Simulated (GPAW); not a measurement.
**CrB2: exchange couplings by hand from total energies**

Aim: get Heisenberg couplings of CrB2 from the energies of collinear orders, with pencil and paper, and test them on an order left out of the fit.

Main program and level: GPAW 26.7.0; PBE; plane waves with GPAW's PAW setups, scalar-relativistic.

## (1) The structure

Symmetry: P6/mmm, No. 191, hexagonal system. Conventional cell: a = 2.970 Å, b = 2.970 Å, c = 3.070 Å, α = 90.00°, β = 90.00°, γ = 120.00°. Cr has 12 B at 2.30 Å nearest. Nearest to B lie 3 B at 1.71 Å and 6 Cr at 2.30 Å. Farther neighbours are not listed.

Structure file:

```cif
data_structure
_symmetry_space_group_name_H-M 'P6/mmm'
_symmetry_Int_Tables_number 191
_cell_length_a 2.9700
_cell_length_b 2.9700
_cell_length_c 3.0700
_cell_angle_alpha 90.000
_cell_angle_beta 90.000
_cell_angle_gamma 120.000
_cell_volume 23.45
loop_
_atom_site_label
_atom_site_type_symbol
_atom_site_symmetry_multiplicity
_atom_site_Wyckoff_symbol
_atom_site_fract_x
_atom_site_fract_y
_atom_site_fract_z
_atom_site_occupancy
Cr1 Cr 1 a 0.00000 0.00000 0.00000 1
B1 B 2 d 0.33333 0.66667 0.50000 1
```

## (2) The parallel order

All energies count from this run.

The input, order1.py:

```python
import json
import numpy as np
from ase import Atoms
from ase.parallel import paropen, parprint
from gpaw import GPAW

atoms = Atoms(['Cr', 'B', 'B'],
    cell=[[2.97, 0.0, 0.0],
         [-1.485, 2.57209545, 0.0],
         [0.0, 0.0, 3.07]],
    scaled_positions=[[0.0, 0.0, 0.0],
         [0.33333333, 0.66666667, 0.5],
         [0.66666667, 0.33333333, 0.5]],
    pbc=True,
    magmoms=[2.5, 0.0, 0.0])
atoms.calc = GPAW(mode={'name': 'pw', 'ecut': 700},
    xc='PBE',
    kpts={'size': (12, 12, 12), 'gamma': True},
    occupations={'name': 'fermi-dirac', 'width': 0.05},
    convergence={'density': 1e-05, 'energy': 1e-05},
    maxiter=200,
    symmetry={'tolerance': 1e-4},
    txt='order1.txt')
e = atoms.get_potential_energy(force_consistent=True)
res = {'free_energy': e, 'energy_sigma0': atoms.get_potential_energy(), 'fermi_energy': atoms.calc.get_fermi_level()}
res['moments'] = atoms.get_magnetic_moments().tolist()
res['total'] = atoms.get_magnetic_moment()
parprint('site moments (muB):', np.round(res['moments'], 3))
parprint(f"total moment: {res['total']:.3f} muB")
parprint(f'free energy: {e:.6f} eV')
atoms.calc.write('order1.gpw')
with paropen('results.json', 'w') as f:
    json.dump(res, f)
```

Command:

```sh
$ OMP_NUM_THREADS=1 mpirun -n 4 gpaw python order1.py > order1.log
```

Numbers of over 12 decimals in the logs are rounded to 6 here.

The log of the run:

```text
site moments (muB): [ 1.344 -0.01  -0.01 ]
total moment: 1.362 muB
free energy: -23.843913 eV

--- order1.txt ---
Input parameters:
  mode=PW(ecut=700),
  convergence={'density': 1e-05, 'energy': 1e-05},
  kpts=MonkhorstPack(size=(12, 12, 12), gamma=True),
  maxiter=200,
  occupations=Occupations(name='fermi-dirac', width=0.05),
  symmetry=Symmetry(tolerance=0.0001),
  xc=XC(name='PBE')

Diagonalizing LCAO Hamiltonian
[...]
|          3 |         8.254 |     1.000 |         9.250 |     1.000 |
|          4 |         9.255 |     1.000 |         9.598 |     1.000 |
[...]
|          9 |        17.272 |     0.000 |        17.345 |     0.000 |
|         10 |        17.272 |     0.000 |        17.345 |     0.000 |
|         11 |        19.355 |     0.000 |        19.262 |     0.000 |
|         12 |        19.910 |     0.000 |        20.689 |     0.000 |

No gap
No difference between direct/indirect transitions

[key lines of the parts left out:]
Free energy:     -23.843913
Converged in 14 steps
dipole moment: (-3.629574, -6.286606, -7.503563)  # |e|*Ang
Fermi level: 11.932
```

The job ended after 38 s (4 MPI ranks of AMD EPYC 7R43, shared host; peak memory 0.75 GiB; 2.5 min of CPU time).

Spin moment in the augmentation sphere by atom:

| atom | spin moment in the augmentation sphere (μB) |
| --- | --- |
| Cr1 | 1.34 |
| B2 | -0.01 |
| B3 | -0.01 |

Numbers from this step:

* magnetization: 1.362 μB
* final state: ferromagnetic

After 14 cycles the largest moment stands at 1.34 μB.

## (3) The orders used for the fit

The other orders were run with the same settings, on meshes that hold the same points. Free energies (smearing 0.05 eV, its entropy term included) are divided by the number of Cr atoms; q is in fractions of the reciprocal vectors of the first run's cell.

| order | atoms | mesh | free energy (eV) | eV per Cr | largest moment (μB) |
| --- | --- | --- | --- | --- | --- |
| F + | 3 | 12×12×12 | -23.8439 | -23.8439 | 1.34 |
| AF q=(0,1/2,0) +- | 6 | 12×6×12 | -47.7738 | -23.8869 | 1.37 |
| AF q=(0,0,1/2) +- | 6 | 12×12×6 | -47.6374 | -23.8187 | 1.52 |

## (4) Counting neighbours

With E = −Σ J e_i·e_j over ordered pairs of unit vectors, turning a neighbour from parallel to opposed costs 2J a Cr atom. So an order lies 2 Σ n J over the parallel one, n being the opposed neighbours in each shell.

| shell | distance (Å) | neighbours | opposed in AF q=(0,1/2,0) +- | opposed in AF q=(0,0,1/2) +- | opposed in AF q=(0,1/2,1/2) +- |
| --- | --- | --- | --- | --- | --- |
| J1 | 2.97 | 6 | 4 | 0 | 4 |
| J2 | 3.07 | 2 | 0 | 2 | 2 |
| J3 | 4.27 | 12 | 8 | 12 | 4 |

Only J1 and J2 are kept.

## (5) Solving

```
2 × 4 × J1 = -43.01 meV    (AF q=(0,1/2,0) +-)
2 × 2 × J2 = +25.22 meV    (AF q=(0,0,1/2) +-)
J1 = -5.38 meV
J2 = +6.30 meV
```

## (6) The test

The couplings now give the orders that were left out:

```
2 × 4 × (-5.38) + 2 × 2 × (+6.30) = -17.84 meV    (AF q=(0,1/2,1/2) +-)
```

The runs themselves:

| order | atoms | mesh | free energy (eV) | eV per Cr | largest moment (μB) | over the parallel order (meV) | foretold (meV) |
| --- | --- | --- | --- | --- | --- | --- | --- |
| AF q=(0,1/2,1/2) +- | 6 | 12×6×12 | -47.6760 | -23.8380 | 1.50 | +5.92 | -17.84 |

## (7) Summary of results

- J1 (Cr–Cr at 2.97 Å): -5.38 meV
- J2 (Cr–Cr at 3.07 Å): 6.3 meV
- largest miss on the orders left out: 24 meV

**Reading.** The model misses the order left out by 24 meV, 35 % of the span of the orders, so it fails: these couplings alone don't describe the crystal. The first dropped shell that the test feels is J3 at 4.27 Å. The site moments spread by 11 % over the orders, so moments are not rigid and part of the miss lies outside a spin model. In a metal couplings reach far, and the mesh was not tested. The couplings are effective ones: further shells with opposed neighbours are folded into them or show in the miss. No mean-field temperature is given: it needs a model that holds, an unfrustrated order and couplings in all three dimensions.

[Logs and program files are shortened in this print: banners, set-up blocks, solver, clock and traceback lines can be left out without a mark of their own.]

[Logs are printed without paths, hosts, clocks, repeated set-up lines and the standing remarks that a program may print on its own settings, such as how far it seeks lower states.]

[Hosts, paths, dates, database ids (printed as entryN), source tags and the programs' standing remarks are cut or masked in the printed files.]

[Where a cell is said to come from a database of computed structures, the database is the Materials Project.]
